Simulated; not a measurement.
# Cs2PtBr6 (Fm-3m): the host for defect calculations, part 2 of 3

Aim: the runs on the perfect crystal Cs2PtBr6 (Fm-3m) that a defect calculation needs first.

Plane-wave PAW DFT, PBEsol; relaxation of the host's cell and atoms (the session's first sound run).

So far. Step 3 (Dielectric tensors of the host): The electronic dielectric tensor is isotropic, 4.04. The static dielectric tensor is isotropic, 6.51.

## 4. Defect free supercell relaxed in its symmetry

This cell, the one that will hold the defects, is built from the relaxed host. Its coarser k-points can move the atoms a little, so it is relaxed from the symmetric sites, as the reference for the test of stability.

This step: plane-wave PAW DFT, PBEsol; relaxation of the defect-free supercell in its symmetry.

System of this step: Cs2PtBr6 (Fm-3m). Symmetry: Fm-3m, No. 225, cubic system. The conventional cell has a = 10.613 Å, b = 10.613 Å, c = 10.613 Å, α = 90.00°, β = 90.00°, γ = 90.00°. Cs has 12 Br at 3.76 Å nearest. Pt has 6 Br at 2.48 Å nearest. Br has 1 Pt at 2.48 Å and 4 Cs at 3.76 Å nearest. Farther neighbours and most contacts between anions are not listed.

The input, pristine.symmetric/input.yaml:

```yaml
crystal:
  lattice:
    - [10.6134532313, 0.0, 0.0]
    - [0.0, 10.6134532313, 0.0]
    - [0.0, 0.0, 10.6134532313]
  atoms:
    - { symbol: Cs, position: [0.25, 0.25, 0.75] }
    - { symbol: Cs, position: [0.25, 0.75, 0.25] }
    - { symbol: Cs, position: [0.75, 0.25, 0.25] }
    - { symbol: Cs, position: [0.75, 0.75, 0.75] }
    - { symbol: Cs, position: [0.25, 0.25, 0.25] }
    - { symbol: Cs, position: [0.25, 0.75, 0.75] }
    - { symbol: Cs, position: [0.75, 0.25, 0.75] }
    - { symbol: Cs, position: [0.75, 0.75, 0.25] }
    - { symbol: Pt, position: [0.0, 0.0, 0.0] }
    - { symbol: Pt, position: [0.0, 0.5, 0.5] }
    - { symbol: Pt, position: [0.5, 0.0, 0.5] }
    - { symbol: Pt, position: [0.5, 0.5, 0.0] }
    - { symbol: Br, position: [0.0, 0.2667186526, 0.5] }
    - { symbol: Br, position: [0.0, 0.7667186526, 0.0] }
    - { symbol: Br, position: [0.5, 0.2667186526, 0.0] }
    - { symbol: Br, position: [0.5, 0.7667186526, 0.5] }
    - { symbol: Br, position: [0.0, 0.0, 0.2332813474] }
    - { symbol: Br, position: [0.0, 0.5, 0.7332813474] }
    - { symbol: Br, position: [0.5, 0.0, 0.7332813474] }
    - { symbol: Br, position: [0.5, 0.5, 0.2332813474] }
    - { symbol: Br, position: [0.0, 0.0, 0.7667186526] }
    - { symbol: Br, position: [0.0, 0.5, 0.2667186526] }
    - { symbol: Br, position: [0.5, 0.0, 0.2667186526] }
    - { symbol: Br, position: [0.5, 0.5, 0.7667186526] }
    - { symbol: Br, position: [0.0, 0.2332813474, 0.0] }
    - { symbol: Br, position: [0.0, 0.7332813474, 0.5] }
    - { symbol: Br, position: [0.5, 0.2332813474, 0.5] }
    - { symbol: Br, position: [0.5, 0.7332813474, 0.0] }
    - { symbol: Br, position: [0.2667186526, 0.0, 0.5] }
    - { symbol: Br, position: [0.2667186526, 0.5, 0.0] }
    - { symbol: Br, position: [0.7667186526, 0.0, 0.0] }
    - { symbol: Br, position: [0.7667186526, 0.5, 0.5] }
    - { symbol: Br, position: [0.2332813474, 0.0, 0.0] }
    - { symbol: Br, position: [0.2332813474, 0.5, 0.5] }
    - { symbol: Br, position: [0.7332813474, 0.0, 0.5] }
    - { symbol: Br, position: [0.7332813474, 0.5, 0.0] }
basis:
  ecutwfc: 420
  xc_grid: 2
hamiltonian:
  xc: pbesol
kpoints:
  mp_grid: { grid: [1, 1, 1] }
scf:
  occupations: { method: fermi_dirac, width: 0.01 }
  max_iter: 100
  lower_state_search: "off"
output:
  forces: true
relax:
  f_tol: 0.015
  max_steps: 60
  escape_saddle: false
checkpoint:
  write: "../pristine.symmetric.run"
  compress: false
  write_wavefunctions: false
  write_every: 100000
```

Started as:

```bash
dft run input.yaml --threads 4 --pin off --max-ram 9420MiB --backend cpu --events-out ev --progress --plain --runs-dir out
```

Numbers of over 12 decimals in the logs are rounded to 6 here.

Output:

```text
[...]
Crystal: 36 atoms, lattice volume = 1195.557 Å³
Basis set: ecut = 420 eV, 23439 PW (Γ), exchange–correlation on 144×144×144 points (8 copies of the dense FFT grid, shifted against one another)
Bands: 192, of which v1, the nominal top of the filled ones, is band 156 counted from 1 (155 counted from 0)
Symmetry: 192 space group operations
[...]
k-points: 1
[...]
SCF iter   1: F=—  HF=-159934.521493 eV  |F-HF|=—  |Δ(HF+E_count)|=         —  Δρ=1.77e-3  dr2=4.60e-2  ethr=1.77e-3  ⟨swp⟩=7.0  Hψ=775  notcnv=0  defer=20
[...]
SCF iter   7: F=-159934.536603 eV  HF=-159934.536603 eV  |F-HF|=9.67e-8  |Δ(HF+E_count)|=   5.60e-6  Δρ=4.46e-6  dr2=5.01e-7  ethr=1.80e-9  ⟨swp⟩=4.0  Hψ=624  notcnv=0
SCF 1 converged in 7 iterations: F = -159934.536603 eV  dr2 = 5.01e-7
[...]
relax step   1: F+E_penalty+E_count = -159934.53660305 eV  Δ(F+E_penalty+E_count) = +0.000e0 eV  max|allowed force component| = 9.816e-2 eV/Å  Δτ_max = 0.0000 Å  (7 SCF iters, dr2 threshold 5.63e-6 eV, accepted)
[...]
relax step   2: F+E_penalty+E_count = -159934.53983324 eV  Δ(F+E_penalty+E_count) = -3.230e-3 eV  max|allowed force component| = 8.049e-2 eV/Å  Δτ_max = 0.0138 Å  (6 SCF iters, dr2 threshold 6.02e-7 eV, accepted)
relax step   3: F+E_penalty+E_count = -159934.54570858 eV  Δ(F+E_penalty+E_count) = -5.875e-3 eV  max|allowed force component| = 2.372e-4 eV/Å  Δτ_max = 0.0061 Å  (5 SCF iters, dr2 threshold 4.05e-7 eV, accepted)
[...]
SCF iter   3: F=-159934.545709 eV  HF=-159934.545709 eV  |F-HF|=1.27e-8  |Δ(HF+E_count)|=   2.19e-7  Δρ=1.25e-6  dr2=2.74e-8  ethr=3.21e-11  ⟨swp⟩=3.0  Hψ=720  notcnv=0
SCF 4 converged in 3 iterations: F = -159934.545709 eV  dr2 = 2.74e-8
relax step   4: F+E_penalty+E_count = -159934.54570862 eV  Δ(F+E_penalty+E_count) = -4.025e-8 eV  max|allowed force component| = 2.146e-4 eV/Å  Δτ_max = 0.0000 Å  (3 SCF iters, accepted)
SCF converged after 3 iterations
Free energy (F): -159934.545709 eV
[...]
Internal energy: -159934.545709 eV  (E = F + TS)
E sigma→0 (E₀):  -159934.545709 eV
Fermi energy:    4.200452 eV
[...]
--- Forces (eV/Å), atoms counted from 1 ---
  atom   1  Cs     0.00000000    -0.00000000    -0.00000000
  atom   2  Cs     0.00000000    -0.00000000     0.00000000
  atom   3  Cs     0.00000000    -0.00000000    -0.00000000
  atom   4  Cs     0.00000000    -0.00000000     0.00000000
  atom   5  Cs     0.00000000    -0.00000000     0.00000000
  atom   6  Cs     0.00000000    -0.00000000    -0.00000000
  atom   7  Cs     0.00000000    -0.00000000     0.00000000
  atom   8  Cs    -0.00000000    -0.00000000    -0.00000000
  atom   9  Pt     0.00000000    -0.00000000     0.00000000
  atom  10  Pt     0.00000000     0.00000000     0.00000000
  atom  11  Pt     0.00000000     0.00000000     0.00000000
  atom  12  Pt     0.00000000     0.00000000    -0.00000000
  atom  13  Br    -0.00000000     0.00021456    -0.00000000
  atom  14  Br    -0.00000000     0.00021456    -0.00000000
  atom  15  Br    -0.00000000     0.00021456    -0.00000000
  atom  16  Br    -0.00000000     0.00021456     0.00000000
  atom  17  Br    -0.00000000     0.00000000    -0.00021456
  atom  18  Br    -0.00000000     0.00000000    -0.00021456
  atom  19  Br    -0.00000000     0.00000000    -0.00021456
  atom  20  Br     0.00000000     0.00000000    -0.00021456
  atom  21  Br    -0.00000000     0.00000000     0.00021456
  atom  22  Br    -0.00000000     0.00000000     0.00021456
  atom  23  Br    -0.00000000     0.00000000     0.00021456
  atom  24  Br     0.00000000     0.00000000     0.00021456
  atom  25  Br    -0.00000000    -0.00021456     0.00000000
  atom  26  Br    -0.00000000    -0.00021456    -0.00000000
  atom  27  Br    -0.00000000    -0.00021456     0.00000000
  atom  28  Br    -0.00000000    -0.00021456     0.00000000
  atom  29  Br     0.00021456     0.00000000    -0.00000000
  atom  30  Br     0.00021456     0.00000000     0.00000000
  atom  31  Br     0.00021456     0.00000000     0.00000000
  atom  32  Br     0.00021456    -0.00000000     0.00000000
  atom  33  Br    -0.00021456    -0.00000000     0.00000000
  atom  34  Br    -0.00021456    -0.00000000    -0.00000000
  atom  35  Br    -0.00021456     0.00000000    -0.00000000
  atom  36  Br    -0.00021456     0.00000000    -0.00000000
  max |Σ_I F_I| component: 7.86e-19 eV/Å
--- Relaxed structure (4 steps of the walk, 4 accepted, 0 SCFs on fresh bases) ---
  F+E_penalty+E_count = -159934.54570862 eV   max|allowed force component| = 2.146e-4 eV/Å
  atoms:
    - { symbol: Cs, position: [0.25, 0.25, 0.75] }
    - { symbol: Cs, position: [0.25, 0.75, 0.25] }
    - { symbol: Cs, position: [0.75, 0.25, 0.25] }
    - { symbol: Cs, position: [0.75, 0.75, 0.75] }
    - { symbol: Cs, position: [0.25, 0.25, 0.25] }
    - { symbol: Cs, position: [0.25, 0.75, 0.75] }
    - { symbol: Cs, position: [0.75, 0.25, 0.75] }
    - { symbol: Cs, position: [0.75, 0.75, 0.25] }
    - { symbol: Pt, position: [0, 0, 0] }
    - { symbol: Pt, position: [0, 0.5, 0.5] }
    - { symbol: Pt, position: [0.5, 0, 0.5] }
    - { symbol: Pt, position: [0.5, 0.5, 0] }
    - { symbol: Br, position: [0, 0.267441, 0.5] }
    - { symbol: Br, position: [0, 0.767441, 0] }
    - { symbol: Br, position: [0.5, 0.267441, 0] }
    - { symbol: Br, position: [0.5, 0.767441, 0.5] }
    - { symbol: Br, position: [0, 0, 0.232559] }
    - { symbol: Br, position: [0, 0.5, 0.732559] }
    - { symbol: Br, position: [0.5, 0, 0.732559] }
    - { symbol: Br, position: [0.5, 0.5, 0.232559] }
    - { symbol: Br, position: [0, 0, 0.767441] }
    - { symbol: Br, position: [0, 0.5, 0.267441] }
    - { symbol: Br, position: [0.5, 0, 0.267441] }
    - { symbol: Br, position: [0.5, 0.5, 0.767441] }
    - { symbol: Br, position: [0, 0.232559, 0] }
    - { symbol: Br, position: [0, 0.732559, 0.5] }
    - { symbol: Br, position: [0.5, 0.232559, 0.5] }
    - { symbol: Br, position: [0.5, 0.732559, 0] }
    - { symbol: Br, position: [0.267441, 0, 0.5] }
    - { symbol: Br, position: [0.267441, 0.5, 0] }
    - { symbol: Br, position: [0.767441, 0, 0] }
    - { symbol: Br, position: [0.767441, 0.5, 0.5] }
    - { symbol: Br, position: [0.232559, 0, 0] }
    - { symbol: Br, position: [0.232559, 0.5, 0.5] }
    - { symbol: Br, position: [0.732559, 0, 0.5] }
    - { symbol: Br, position: [0.732559, 0.5, 0] }
```

Wall time 16 s (4 threads of Arm Neoverse V1, shared host); peak memory 1.1 GiB; 55 s of CPU time.

The steps of the relaxation:

```csv
step,energy less that of the first step (eV),largest force component (eV/Å)
1,0.0000,0.0982
2,-0.0032,0.0805
3,-0.0091,0.0002
4,-0.0091,0.0002
```

The run keeps the 192 symmetry operations that it works with, so distortions that break them were not tested.

Final coordinates:

```
Cs Pt Br
1.0
    10.61345    0.00000    0.00000
     0.00000   10.61345    0.00000
     0.00000    0.00000   10.61345
Cs Pt Br
8 4 24
Direct
  0.25000 0.25000 0.75000
  0.25000 0.75000 0.25000
  0.75000 0.25000 0.25000
  0.75000 0.75000 0.75000
  0.25000 0.25000 0.25000
  0.25000 0.75000 0.75000
  0.75000 0.25000 0.75000
  0.75000 0.75000 0.25000
  0.00000 0.00000 0.00000
  0.00000 0.50000 0.50000
  0.50000 0.00000 0.50000
  0.50000 0.50000 0.00000
  0.00000 0.26744 0.50000
  0.00000 0.76744 0.00000
  0.50000 0.26744 0.00000
  0.50000 0.76744 0.50000
  0.00000 0.00000 0.23256
  0.00000 0.50000 0.73256
  0.50000 0.00000 0.73256
  0.50000 0.50000 0.23256
  0.00000 0.00000 0.76744
  0.00000 0.50000 0.26744
  0.50000 0.00000 0.26744
  0.50000 0.50000 0.76744
  0.00000 0.23256 0.00000
  0.00000 0.73256 0.50000
  0.50000 0.23256 0.50000
  0.50000 0.73256 0.00000
  0.26744 0.00000 0.50000
  0.26744 0.50000 0.00000
  0.76744 0.00000 0.00000
  0.76744 0.50000 0.50000
  0.23256 0.00000 0.00000
  0.23256 0.50000 0.50000
  0.73256 0.00000 0.50000
  0.73256 0.50000 0.00000
```

The relaxation ends 0.3 meV an atom lower, with a largest force component of 2.1e-4 eV/Å.

## 5. Defect free supercell relaxed from displaced atoms

This step: plane-wave PAW DFT, PBEsol; relaxation of the defect-free supercell from random displacements, a test of the host's stability.

pristine.rattled/input.yaml, as its differences from pristine.symmetric/input.yaml of step 4:

```diff
@@ -57,6 +57,6 @@
   f_tol: 0.015
-  max_steps: 60
-  escape_saddle: false
+  max_steps: 120
+  random_displacement: { amplitude: 0.06, seed: 7614 }
 checkpoint:
-  write: "../pristine.symmetric.run"
+  write: "../pristine.rattled.run"
   compress: false
```

Output:

```text
[...]
Crystal: 36 atoms, lattice volume = 1195.557 Å³
Basis set: ecut = 420 eV, 23439 PW (Γ), exchange–correlation on 144×144×144 points (8 copies of the dense FFT grid, shifted against one another)
Bands: 192, of which v1, the nominal top of the filled ones, is band 156 counted from 1 (155 counted from 0)
Symmetry: 1 space group operations
k-points: 1
[...]
SCF iter   1: F=—  HF=-159934.166804 eV  |F-HF|=—  |Δ(HF+E_count)|=         —  Δρ=1.81e-3  dr2=4.70e-2  ethr=1.77e-3  ⟨swp⟩=7.0  Hψ=778  notcnv=0  defer=23
[...]
SCF iter   8: F=-159934.192563 eV  HF=-159934.192563 eV  |F-HF|=2.20e-7  |Δ(HF+E_count)|=   4.41e-7  Δρ=6.42e-6  dr2=9.93e-7  ethr=1.80e-9  ⟨swp⟩=4.0  Hψ=589  notcnv=0
SCF 1 converged in 8 iterations: F = -159934.192563 eV  dr2 = 9.93e-7
[...]
relax step   1: F+E_penalty+E_count = -159934.19256318 eV  Δ(F+E_penalty+E_count) = +0.000e0 eV  max|allowed force component| = 1.172e0 eV/Å  Δτ_max = 0.0000 Å  (8 SCF iters, dr2 threshold 5.63e-6 eV, accepted)
[...]
relax step   2: F+E_penalty+E_count = -159934.43524677 eV  Δ(F+E_penalty+E_count) = -2.427e-1 eV  max|allowed force component| = 4.521e-1 eV/Å  Δτ_max = 0.1322 Å  (6 SCF iters, dr2 threshold 8.59e-5 eV, accepted)
relax step   3: F+E_penalty+E_count = -159934.54436170 eV  Δ(F+E_penalty+E_count) = -1.091e-1 eV  max|allowed force component| = 8.153e-3 eV/Å  Δτ_max = 0.0789 Å  (6 SCF iters, dr2 threshold 1.28e-5 eV, accepted)
[...]
SCF iter   4: F=-159934.544363 eV  HF=-159934.544363 eV  |F-HF|=1.75e-8  |Δ(HF+E_count)|=   3.49e-7  Δρ=1.54e-6  dr2=5.13e-8  ethr=3.21e-11  ⟨swp⟩=3.0  Hψ=788  notcnv=0
SCF 4 converged in 4 iterations: F = -159934.544363 eV  dr2 = 5.13e-8
relax step   4: F+E_penalty+E_count = -159934.54436310 eV  Δ(F+E_penalty+E_count) = -1.406e-6 eV  max|allowed force component| = 7.956e-3 eV/Å  Δτ_max = 0.0000 Å  (4 SCF iters, accepted)
SCF converged after 4 iterations
Free energy (F): -159934.544363 eV
[...]
Internal energy: -159934.544363 eV  (E = F + TS)
E sigma→0 (E₀):  -159934.544363 eV
Fermi energy:    4.199786 eV
[...]
--- Forces (eV/Å), atoms counted from 1 ---
  atom   1  Cs    -0.00795627    -0.00437974     0.00224837
  atom   2  Cs     0.00363361    -0.00422717     0.00025115
  atom   3  Cs    -0.00655169    -0.00115153    -0.00745392
  atom   4  Cs     0.00288475    -0.00042349    -0.00487202
  atom   5  Cs    -0.00552593    -0.00446498    -0.00060056
  atom   6  Cs     0.00671653    -0.00306517     0.00423808
  atom   7  Cs    -0.00297038     0.00460910    -0.00339625
  atom   8  Cs     0.00199825     0.00239365     0.00765676
  atom   9  Pt     0.00007098     0.00000550    -0.00156881
  atom  10  Pt     0.00167602     0.00068041     0.00269124
  atom  11  Pt    -0.00190837     0.00300170     0.00175306
  atom  12  Pt     0.00029195    -0.00091066     0.00090221
  atom  13  Br    -0.00090749     0.00220787    -0.00102728
  atom  14  Br     0.00022466     0.00642530    -0.00244488
  atom  15  Br    -0.00423403    -0.00228085     0.00339618
  atom  16  Br    -0.00548136     0.00042560     0.00387766
  atom  17  Br     0.00397458     0.00177754    -0.00466845
  atom  18  Br    -0.00213513    -0.00084121     0.00330602
  atom  19  Br     0.00063118     0.00494122    -0.00340524
  atom  20  Br     0.00108580     0.00370717    -0.00315644
  atom  21  Br    -0.00282248     0.00034915    -0.00052156
  atom  22  Br     0.00493057     0.00344835     0.00561468
  atom  23  Br    -0.00021369    -0.00347800     0.00234746
  atom  24  Br    -0.00359236    -0.00257948     0.00150647
  atom  25  Br     0.00164440     0.00082058     0.00068781
  atom  26  Br     0.00262341    -0.00124057     0.00180403
  atom  27  Br     0.00602071    -0.00543092    -0.00465600
  atom  28  Br     0.00117559    -0.00716184    -0.00292014
  atom  29  Br    -0.00104779     0.00389857    -0.00160939
  atom  30  Br    -0.00034507     0.00430438     0.00139351
  atom  31  Br     0.00521925     0.00022160     0.00308524
  atom  32  Br     0.00737026     0.00267734    -0.00095142
  atom  33  Br     0.00018993     0.00180882    -0.00472191
  atom  34  Br     0.00429309     0.00167138     0.00267969
  atom  35  Br    -0.00630933    -0.00320598    -0.00019412
  atom  36  Br    -0.00466681    -0.00451164    -0.00127247
  max |Σ_I F_I| component: 2.20e-5 eV/Å
--- Relaxed structure (4 steps of the walk, 4 accepted, 0 SCFs on fresh bases) ---
  F+E_penalty+E_count = -159934.54436310 eV   max|allowed force component| = 7.956e-3 eV/Å
  atoms:
    - { symbol: Cs, position: [0.250993, 0.250656, 0.751216] }
    - { symbol: Cs, position: [0.249408, 0.750569, 0.251083] }
    - { symbol: Cs, position: [0.750528, 0.250481, 0.251884] }
    - { symbol: Cs, position: [0.749942, 0.750494, 0.751349] }
    - { symbol: Cs, position: [0.250551, 0.250627, 0.251220] }
    - { symbol: Cs, position: [0.249353, 0.750390, 0.750482] }
    - { symbol: Cs, position: [0.750753, 0.250022, 0.751651] }
    - { symbol: Cs, position: [0.749458, 0.750276, 0.250346] }
    - { symbol: Pt, position: [2.333797728889356e-7, 9.039091856626433e-5, 0.001474] }
    - { symbol: Pt, position: [-0.000496, 0.500063, 0.500694] }
    - { symbol: Pt, position: [0.500313, 0.000405, 0.501263] }
    - { symbol: Pt, position: [0.500258, 0.500752, 0.001042] }
    - { symbol: Br, position: [0.001735, 0.267498, 0.501373] }
    - { symbol: Br, position: [0.000937, 0.767475, 0.001523] }
    - { symbol: Br, position: [0.502180, 0.268223, -0.000900] }
    - { symbol: Br, position: [0.502276, 0.767881, 0.498757] }
    - { symbol: Br, position: [-0.001442, 0.000195, 0.234051] }
    - { symbol: Br, position: [0.000269, 0.500577, 0.733227] }
    - { symbol: Br, position: [0.499361, -0.002117, 0.733840] }
    - { symbol: Br, position: [0.499967, 0.498634, 0.233621] }
    - { symbol: Br, position: [0.001505, 0.000102, 0.768913] }
    - { symbol: Br, position: [-0.001087, 0.499564, 0.268099] }
    - { symbol: Br, position: [0.501090, 0.002858, 0.268704] }
    - { symbol: Br, position: [0.500581, 0.502737, 0.768482] }
    - { symbol: Br, position: [-0.000852, 0.232630, 0.001352] }
    - { symbol: Br, position: [-0.002551, 0.732624, 0.500182] }
    - { symbol: Br, position: [0.498297, 0.233006, 0.503771] }
    - { symbol: Br, position: [0.498278, 0.733349, 0.002988] }
    - { symbol: Br, position: [0.267759, -0.001540, 0.500411] }
    - { symbol: Br, position: [0.267708, 0.498896, 0.000799] }
    - { symbol: Br, position: [0.767398, -0.000765, 5.407846263857342e-5] }
    - { symbol: Br, position: [0.766914, 0.498162, 0.501454] }
    - { symbol: Br, position: [0.232545, 0.001054, 0.002821] }
    - { symbol: Br, position: [0.232041, 0.501971, 0.500117] }
    - { symbol: Br, position: [0.732898, 0.002340, 0.502145] }
    - { symbol: Br, position: [0.732842, 0.502439, 0.001281] }
```

Run time: 18 s. Hardware: 4 threads; peak memory 1.1 GiB.

The steps of the relaxation:

```csv
step,energy less that of the first step (eV),largest force component (eV/Å)
1,0.0000,1.1721
2,-0.2427,0.4521
3,-0.3518,0.0082
4,-0.3518,0.0080
```

The atoms that moved most (Å, from the sites as typed, ahead of the random displacement, the mean shift of all atoms taken out):

```csv
atom,dx,dy,dz,length
Br16,0.024,0.009,-0.025,0.036
Br27,-0.019,-0.007,0.028,0.034
Br15,0.023,0.012,-0.022,0.034
Br26,-0.028,-0.011,-0.010,0.031
Br23,0.011,0.027,0.009,0.030
Br19,-0.007,-0.026,-0.006,0.028
Br28,-0.019,-0.003,0.020,0.027
Br24,0.006,0.025,0.007,0.027
```

The relaxed structure:

```
Cs Pt Br
1.0
    10.61345    0.00000    0.00000
     0.00000   10.61345    0.00000
     0.00000    0.00000   10.61345
Cs Pt Br
8 4 24
Direct
  0.25099 0.25066 0.75122
  0.24941 0.75057 0.25108
  0.75053 0.25048 0.25188
  0.74994 0.75049 0.75135
  0.25055 0.25063 0.25122
  0.24935 0.75039 0.75048
  0.75075 0.25002 0.75165
  0.74946 0.75028 0.25035
  0.00000 0.00009 0.00147
  0.99950 0.50006 0.50069
  0.50031 0.00040 0.50126
  0.50026 0.50075 0.00104
  0.00174 0.26750 0.50137
  0.00094 0.76747 0.00152
  0.50218 0.26822 0.99910
  0.50228 0.76788 0.49876
  0.99856 0.00019 0.23405
  0.00027 0.50058 0.73323
  0.49936 0.99788 0.73384
  0.49997 0.49863 0.23362
  0.00150 0.00010 0.76891
  0.99891 0.49956 0.26810
  0.50109 0.00286 0.26870
  0.50058 0.50274 0.76848
  0.99915 0.23263 0.00135
  0.99745 0.73262 0.50018
  0.49830 0.23301 0.50377
  0.49828 0.73335 0.00299
  0.26776 0.99846 0.50041
  0.26771 0.49890 0.00080
  0.76740 0.99924 0.00005
  0.76691 0.49816 0.50145
  0.23254 0.00105 0.00282
  0.23204 0.50197 0.50012
  0.73290 0.00234 0.50214
  0.73284 0.50244 0.00128
```

The relaxation ends 9.8 meV an atom lower than the displaced start, with a largest force component of 0.0080 eV/Å.

[end of part 2 of 3]

[Logs are printed without paths, hosts, clocks, repeated set-up lines and the standing remarks that a program may print on its own settings, such as how far it seeks lower states.]

[Hosts, paths, dates, database ids (printed as entryN), source tags and the programs' standing remarks are cut or masked in the printed files.]

[Runs of the host that timed out are not shown.]

[For some hosts the program warned that the k-mesh of the response run may be too coarse for force constants and the static dielectric constant; such warnings are not always shown.]
